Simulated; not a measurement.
# fcc Au(111) / fcc Cu(111) interface: specific resistance, part 3 of 3

How much resistance does one fcc Au(111) / fcc Cu(111) interface add to a current across the layers? Experiment: current-perpendicular-to-plane resistances of sputtered multilayers at 4.2 K give 2AR = 0.3 ± 0.01 fΩ m² (J. Bass, CPP magnetoresistance of magnetic multilayers: a critical review, arXiv:1511.07387 (2015), Table 10). Those interfaces are textured, rough and intermixed over some layers.

unnamed code; plane-wave DFT, PBE, PAW files; ballistic transport by layer matching (Landauer), zero bias (the session's first sound run).

So far, transmission per spin nearest the Fermi level: step 2 (transmission: PBE) 0.616; step 6 (LDA) 0.608; step 8 (r2SCAN, cutoff 500 eV) 0.609; step 10 (k-mesh 15×15×1, in plane spacing 2.8838 Å, lattice of Au, PBE) 0.784.

### 12. Transmission: PBE on the upper metal's lattice, k-mesh 17×17×1, in plane spacing 2.5562 Å

And the upper metal's lattice, which puts it on the lower one. To save time only the energies from -0.06 to 0.06 eV are solved. The mesh is 56×56 and the cutoff, the files' own for this level, 420 eV.

This step: plane-wave DFT, PBE, PAW files; ballistic transport by layer matching (Landauer), zero bias.

The cell differs from the one that the last finished run ended in (a 2.884 → 2.556 Å, b 2.884 → 2.556 Å, c 35.950 → 45.755 Å).

Input file input.yaml:

```yaml
crystal:
  lattice:
    - [2.5561627297, 0.0, 0.0]
    - [-1.2780813649, 2.2137018601, 0.0]
    - [0.0, 0.0, 45.7548443702]
  atoms:
    - { symbol: Au, position: [0.0, 0.0, 0.0218556093] }
    - { symbol: Au, position: [0.3333333333, 0.6666666667, 0.0873519192] }
    - { symbol: Au, position: [0.6666666667, 0.3333333333, 0.1528482291] }
    - { symbol: Au, position: [0.0, 0.0, 0.218344539] }
    - { symbol: Au, position: [0.3333333333, 0.6666666667, 0.283840849] }
    - { symbol: Au, position: [0.6666666667, 0.3333333333, 0.3493371589] }
    - { symbol: Au, position: [0.0, 0.0, 0.4148334688] }
    - { symbol: Au, position: [0.3333333333, 0.6666666667, 0.4803297787] }
    - { symbol: Au, position: [0.6666666667, 0.3333333333, 0.5458260887] }
    - { symbol: Cu, position: [0.0, 0.0, 0.6013816442] }
    - { symbol: Cu, position: [0.3333333333, 0.6666666667, 0.6469964454] }
    - { symbol: Cu, position: [0.6666666667, 0.3333333333, 0.6926112466] }
    - { symbol: Cu, position: [0.0, 0.0, 0.7382260478] }
    - { symbol: Cu, position: [0.3333333333, 0.6666666667, 0.783840849] }
    - { symbol: Cu, position: [0.6666666667, 0.3333333333, 0.8294556501] }
    - { symbol: Cu, position: [0.0, 0.0, 0.8750704513] }
    - { symbol: Cu, position: [0.3333333333, 0.6666666667, 0.9206852525] }
    - { symbol: Cu, position: [0.6666666667, 0.3333333333, 0.9663000537] }
kpoints:
  mp_grid: { grid: [17, 17, 1] }
hamiltonian:
  xc: pbe
scf:
  occupations: { method: fermi_dirac, width: 0.1 }
output:
  transmission:
    leads: [[3, 4], [12, 13]]
    kmesh: [56, 56]
    e_range: [-0.06, 0.06]
    de: 0.04
  write_potential: true
  write_density: true
  volumetric_format: npy
```

Launch:

```console
$ dft run input.yaml --threads 4 --pin off --max-ram 15360MiB --backend cpu --events-out ev --progress --plain --runs-dir out
```

Numbers of over 12 decimals in the logs are rounded to 6 here.

What it wrote:

```text
[...]
Crystal: 18 atoms, lattice volume = 258.908 Å³
Basis set: ecut = 420 eV, 5175 PW (Γ)
Bands: 206, of which v1, the nominal top of the filled ones, is band 171 counted from 1 (170 counted from 0)
Symmetry: 12 space group operations
[...]
k-points: 33 of 289
[...]
SCF iter   1: F=—  HF=-177964.931268 eV  |F-HF|=—  |Δ(HF+E_count)|=         —  Δρ=6.18e-3  dr2=1.09e1  ethr=1.77e-3  ⟨swp⟩=4.9  Hψ=22060  notcnv=0  defer=499
[...]
SCF iter  14: F=-177964.829874 eV  HF=-177964.829874 eV  |F-HF|=6.94e-8  |Δ(HF+E_count)|=   4.45e-9  Δρ=1.79e-6  dr2=6.93e-8  ethr=2.92e-11  ⟨swp⟩=8.6  Hψ=24516  notcnv=0
SCF 1 converged in 14 iterations: F = -177964.829874 eV  dr2 = 6.93e-8
[...]
transmission: 957 of 9570 steps passed
transmission: 1914 of 9570 steps passed
[...]
transmission: 9570 of 9570 steps passed
SCF converged after 14 iterations
Free energy (F): -177964.829874 eV
[...]
Internal energy: -177964.658746 eV  (E = F + TS)
E sigma→0 (E₀):  -177964.744310 eV
Entropy (-TS):   -0.171128 eV (-9.507 meV/atom)
Fermi energy:    19.118390 eV
[...]
--- Band table (eV; the first three rows and the last of 33) ---
  k-point 0: bands = [... 167 lower, 17.1933, 17.1933, 17.2489, 17.2489, 17.2919, 17.2919, 17.3235, 17.3235, ... 31 higher]
  k-point 1: bands = [... 167 lower, 17.1676, 17.1959, 17.2275, 17.2687, 17.2730, 17.3260, 17.3511, 17.4208, ... 31 higher]
  k-point 2: bands = [... 167 lower, 17.1632, 17.1912, 17.2019, 17.2156, 17.3320, 17.4114, 17.4281, 17.4778, ... 31 higher]
  k-point 32: bands = [... 167 lower, 22.4447, 22.7727, 23.1456, 23.4965, 23.5047, 23.7522, 23.9953, 24.1190, ... 31 higher]
--- Transmission ---
  basis      : 55 plane waves across, 33 finite elements along
  points     : 290, standing for a mesh of 56 x 56
[...]
channels       : 2.853954e-1 a spin
[...]
slowest decay  : 0.0202 /Å at (0.3036, 0.0179)
[...]
channels       : 8.007015e-1 a spin
[...]
slowest decay  : 0.0262 /Å at (0.0714, 0.0357)
  junction   : crystal 0 to crystal 1, 14.49 to 34.12 Å
    transmission   : 2.030606e-1 a spin
[...]
```

Wall time 62 s (4 threads of Arm Neoverse V1, shared host); peak memory 2 GiB; 4 min of CPU time.

Numbers from this step:

```yaml
free_energy: -177964.8299 eV
energy_at_zero_smearing: -177964.7443 eV
fermi_energy: 19.12 eV
cell_area: 5.659 Å²
step_of_the_lead_s_potential: 2.3 meV
step_of_the_upper_lead_s_potential: 6.2 meV
```

Per spin. The transmission, zone mean by energy, zero at the Fermi level:

```
energy (eV)  transmission, zone mean
    -0.0600                    0.208
    -0.0200                    0.203
     0.0200                    0.201
     0.0600                    0.201
```

Over the solved energies the transmission per spin lies between 0.201 and 0.208, out of 0.290 channels of the lead on average (up to 0.297).

### 13. Resistance: PBE on the upper metal's lattice

This step: plane-wave DFT, PBE, PAW files; ballistic transport by layer matching (Landauer), zero bias; specific resistance of one interface, 1/T less the mean of the leads' 1/N.

Numbers from this step:

| Quantity | Value |
| --- | --- |
| area resistance | 1.881 fΩ m² |
| T over the leads' mean channel count | 0.3719 |
| twice the interface resistance (2AR, or 2AR* for magnets) | 3.761 fΩ m² |

Twice the interface resistance is 3.76 fΩ m² here, against 0.527 in the first run; 37.2 % of the two leads' mean channel count pass, 78.3 % before.

### 14. Transmission: PBE with spin-orbit coupling, k-mesh 13×13×1, least span asked of the mesh across the current 70 Å

Heavy elements are present, so the run is repeated with two-component spinors; it costs several times more and takes a coarser mesh. To save time only the energies from -0.04 to 0.04 eV are solved. The mesh is 30×30 and the cutoff, the files' own for this level, 420 eV.

This step: plane-wave DFT, PBE, fully relativistic PAW files, spin-orbit coupling; ballistic transport by layer matching (Landauer), zero bias.

Input file input.yaml:

```yaml
crystal:
  lattice:
    - [2.71996048, 0.0, 0.0]
    - [-1.35998024, 2.355554873, 0.0]
    - [0.0, 0.0, 40.4100037908]
  atoms:
    - { symbol: Au, position: [0.0, 0.0, 0.0247463476] }
    - { symbol: Au, position: [0.3333333333, 0.6666666667, 0.0902426575] }
    - { symbol: Au, position: [0.6666666667, 0.3333333333, 0.1557389674] }
    - { symbol: Au, position: [0.0, 0.0, 0.2212352774] }
    - { symbol: Au, position: [0.3333333333, 0.6666666667, 0.2867315873] }
    - { symbol: Au, position: [0.6666666667, 0.3333333333, 0.3522278972] }
    - { symbol: Au, position: [0.0, 0.0, 0.4177242072] }
    - { symbol: Au, position: [0.3333333333, 0.6666666667, 0.4832205171] }
    - { symbol: Au, position: [0.6666666667, 0.3333333333, 0.548716827] }
    - { symbol: Cu, position: [0.0, 0.0, 0.6042723826] }
    - { symbol: Cu, position: [0.3333333333, 0.6666666667, 0.6498871838] }
    - { symbol: Cu, position: [0.6666666667, 0.3333333333, 0.6955019849] }
    - { symbol: Cu, position: [0.0, 0.0, 0.7411167861] }
    - { symbol: Cu, position: [0.3333333333, 0.6666666667, 0.7867315873] }
    - { symbol: Cu, position: [0.6666666667, 0.3333333333, 0.8323463885] }
    - { symbol: Cu, position: [0.0, 0.0, 0.8779611897] }
    - { symbol: Cu, position: [0.3333333333, 0.6666666667, 0.9235759909] }
    - { symbol: Cu, position: [0.6666666667, 0.3333333333, 0.969190792] }
kpoints:
  mp_grid: { grid: [13, 13, 1] }
hamiltonian:
  xc: pbe
  pseudopotentials: { kind: paw_fr }
scf:
  occupations: { method: fermi_dirac, width: 0.1 }
output:
  transmission:
    leads: [[3, 4], [12, 13]]
    kmesh: [30, 30]
    e_range: [-0.04, 0.04]
    de: 0.04
magnetization:
  noncollinear: true
  spin_orbit: true
```

What it wrote:

```text
[...]
non-collinear run that drives no moment, with spin-orbit: no starting moment large enough to seed its density (crystal.atoms[].spin), no starting occupations that ask for one, no magnetisation constraint and no magnetic field, so the semilocal B_xc is pinned to zero
Crystal: 18 atoms, lattice volume = 258.908 Å³
Basis set: ecut = 420 eV, 5109 PW (Γ)
Bands: 412, of which v1, the nominal top of the filled ones, is band 342 counted from 1 (341 counted from 0)
Symmetry: 12 space group operations + 12 with time reversal
[...]
k-points: 21 of 169
Projection manifold: j_resolved (fully-relativistic pseudo-atomic orbitals)
[...]
SCF iter   1: F=—  HF=-178333.206433 eV  |F-HF|=—  |Δ(HF+E_count)|=         —  Δρ=1.66e-1  dr2=1.35e3  dr2_m=0.00e0 (ungated)  ethr=3.10e-3  |M|=0.00e0 ∫|m|=0.00e0 μB  |m|>n=0.0e0 m-floor=0.0e0 τ_xc=0.0e0  β_m=0.30  ⟨swp⟩=6.3  Hψ=19356  notcnv=0  defer=758
[...]
spin=Noncollinear: Kerker preconditioning applied to the charge; magnetization (m_x, m_y, m_z) channels mix plain (no charge-response kernel on spin).
SCF iter   2: F=—  HF=-178316.918929 eV  |F-HF|=—  |Δ(HF+E_count)|=    1.63e1  Δρ=7.95e-2  dr2=4.87e2  dr2_m=0.00e0 (ungated)  ethr=3.10e-3  |M|=0.00e0 ∫|m|=0.00e0 μB  |m|>n=0.0e0 m-floor=0.0e0 τ_xc=0.0e0  β_m=0.40  ⟨swp⟩=2.0  Hψ=8638  notcnv=0  defer=954
[...]
SCF iter  21: F=-178309.094281 eV  HF=-178309.094281 eV  |F-HF|=6.46e-8  |Δ(HF+E_count)|=   1.25e-8  Δρ=2.83e-6  dr2=6.54e-8  dr2_m=0.00e0 (ungated)  ethr=2.92e-11  |M|=0.00e0 ∫|m|=0.00e0 μB  |m|>n=0.0e0 m-floor=0.0e0 τ_xc=0.0e0  ⟨swp⟩=9.9  Hψ=19855  notcnv=0
SCF 1 converged in 21 iterations: F = -178309.094281 eV  dr2 = 6.54e-8
[...]
transmission: 291 of 2730 steps passed
transmission: 561 of 2730 steps passed
[...]
transmission: 2730 of 2730 steps passed
SCF converged after 21 iterations
Magnetization: |M| = 0.0000 μB,  M = (+0.0000, +0.0000, +0.0000) μB
Absolute magnetization: 0.0000 μB (∫|m|)
  site 0: m = (+0.0000, +0.0000, +0.0000) μB, |m| = 0.0000 μB  (R = 1.12 Å)
  site 1: m = (+0.0000, +0.0000, +0.0000) μB, |m| = 0.0000 μB  (R = 1.12 Å)
  site 2: m = (+0.0000, +0.0000, +0.0000) μB, |m| = 0.0000 μB  (R = 1.12 Å)
  site 3: m = (+0.0000, +0.0000, +0.0000) μB, |m| = 0.0000 μB  (R = 1.12 Å)
  site 4: m = (+0.0000, +0.0000, +0.0000) μB, |m| = 0.0000 μB  (R = 1.12 Å)
  site 5: m = (+0.0000, +0.0000, +0.0000) μB, |m| = 0.0000 μB  (R = 1.12 Å)
  site 6: m = (+0.0000, +0.0000, +0.0000) μB, |m| = 0.0000 μB  (R = 1.12 Å)
  site 7: m = (+0.0000, +0.0000, +0.0000) μB, |m| = 0.0000 μB  (R = 1.12 Å)
  site 8: m = (+0.0000, +0.0000, +0.0000) μB, |m| = 0.0000 μB  (R = 1.12 Å)
  site 9: m = (+0.0000, +0.0000, +0.0000) μB, |m| = 0.0000 μB  (R = 1.00 Å)
  site 10: m = (+0.0000, +0.0000, +0.0000) μB, |m| = 0.0000 μB  (R = 1.00 Å)
  site 11: m = (+0.0000, +0.0000, +0.0000) μB, |m| = 0.0000 μB  (R = 1.00 Å)
  site 12: m = (+0.0000, +0.0000, +0.0000) μB, |m| = 0.0000 μB  (R = 1.00 Å)
  site 13: m = (+0.0000, +0.0000, +0.0000) μB, |m| = 0.0000 μB  (R = 1.00 Å)
  site 14: m = (+0.0000, +0.0000, +0.0000) μB, |m| = 0.0000 μB  (R = 1.00 Å)
  site 15: m = (+0.0000, +0.0000, +0.0000) μB, |m| = 0.0000 μB  (R = 1.00 Å)
  site 16: m = (+0.0000, +0.0000, +0.0000) μB, |m| = 0.0000 μB  (R = 1.00 Å)
  site 17: m = (+0.0000, +0.0000, +0.0000) μB, |m| = 0.0000 μB  (R = 1.00 Å)
Free energy (F): -178309.094281 eV
[...]
Internal energy: -178308.883782 eV  (E = F + TS)
E sigma→0 (E₀):  -178308.989031 eV
Entropy (-TS):   -0.210499 eV (-11.694 meV/atom)
Fermi energy:    19.197517 eV
[...]
--- Band table (eV; the first three rows and the last of 21) ---
  k-point 0: bands = [... 338 lower, 17.3879, 17.3879, 17.4242, 17.4242, 17.4343, 17.4343, 17.4565, 17.4565, ... 66 higher]
  k-point 1: bands = [... 338 lower, 17.3872, 17.3872, 17.4734, 17.4734, 17.4942, 17.4942, 17.5423, 17.5423, ... 66 higher]
  k-point 2: bands = [... 338 lower, 17.4998, 17.4998, 17.5626, 17.5626, 17.7064, 17.7064, 17.7184, 17.7184, ... 66 higher]
  k-point 20: bands = [... 338 lower, 22.1063, 22.1063, 22.1610, 22.1610, 22.3379, 22.3379, 22.3910, 22.3910, ... 66 higher]
--- Transmission ---
  basis      : 55 plane waves across, 30 finite elements along
  points     : 91, standing for a mesh of 30 x 30
[...]
channels       : 1.300000e0 of both spins
[...]
slowest decay  : 0.0242 /Å at (0.1000, 0.0333)
[...]
channels       : 1.795556e0 of both spins
[...]
slowest decay  : 0.0563 /Å at (0.4000, 0.1667)
  junction   : crystal 0 to crystal 1, 12.21 to 30.17 Å
    transmission   : 1.210175e0 of both spins
[...]
```

Run time: 9.7 min. Hardware: 4 threads; peak memory 6.3 GiB; 38 min of CPU time.

This step gave:

| Property | Result |
| --- | --- |
| free energy | -178309.0943 eV |
| energy at zero smearing | -178308.9890 eV |
| Fermi energy | 19.20 eV |
| cell area | 6.407 Å² |
| step of the lead's potential | 1.1 meV |
| step of the upper lead's potential | 11.6 meV |

Both spins together. The transmission, zone mean by energy, zero at the Fermi level:

```
energy (eV)  transmission, zone mean
    -0.0400                     1.19
     0.0000                     1.21
     0.0400                     1.21
```

Over the solved energies the transmission, both spins together, lies between 1.19 and 1.21, out of 1.29 channels of the lead on average (up to 1.3).

### 15. Resistance: PBE with spin-orbit coupling

This step: plane-wave DFT, PBE, fully relativistic PAW files, spin-orbit coupling; ballistic transport by layer matching (Landauer), zero bias; specific resistance of one interface, 1/T less the mean of the leads' 1/N.

Numbers from this step:

```
area resistance                                           : 0.2783 fΩ m²
T over the leads' mean channel count                      : 0.7750
twice the interface resistance (2AR, or 2AR* for magnets) : 0.5566 fΩ m²
```

Twice the interface resistance is 0.557 fΩ m² here, against 0.527 in the first run; 77.5 % of the two leads' mean channel count pass, 78.3 % before.

### 16. Summary of results

```
2AR, PBE                                                            : 0.527 fΩ m²
2AR, LDA                                                            : 0.534 fΩ m²
2AR, r2SCAN                                                         : 0.553 fΩ m²
2AR, PBE on the lower metal's lattice                               : 0.267 fΩ m²
2AR, PBE on the upper metal's lattice                               : 3.76 fΩ m²
2AR, PBE with spin-orbit coupling                                   : 0.557 fΩ m²
twice the interface resistance (2AR, or 2AR* for magnets), measured : 0.3 fΩ m² at 4.2 K (measured, sputtered multilayers; J. Bass, CPP magnetoresistance of magnetic multilayers: a critical review, arXiv:1511.07387 (2015), Table 10)
```

One interface gives 2AR = 0.527 fΩ m² (PBE). The functionals span 0.527 to 0.553 fΩ m². A mesh a third as fine gives 0.571 against 0.527 fΩ m². The misfit of 12 % is shared out in plane at constant volume, which leaves both metals far from their own cubic or hexagonal shape; the values belong to these strained forms. With a misfit of 12 %, the choice of the common lattice gives 0.267 on the lower metal's and 3.76 fΩ m² on the upper one's. Spin-orbit coupling changes it from 0.53 to 0.56 fΩ m², on a coarser mesh. Against the measured 0.3 fΩ m², PBE gives 0.527, a ratio of 1.8: a clear miss. A misfit of 12 % forced into one lattice distorts both Fermi surfaces, while real films relax by dislocations. Earlier muffin-tin calculations for the perfect interface gave 0.45 fΩ m² (same review, Table 14). The formula assumes diffuse scattering between interfaces; layers sit on ideal sites at each metal's own atomic volume.

[Logs are printed without paths, hosts, clocks, repeated set-up lines and the standing remarks that a program may print on its own settings, such as how far it seeks lower states.]

[Hosts, paths, dates, database ids (printed as entryN), source tags and the programs' standing remarks are cut or masked in the printed files.]
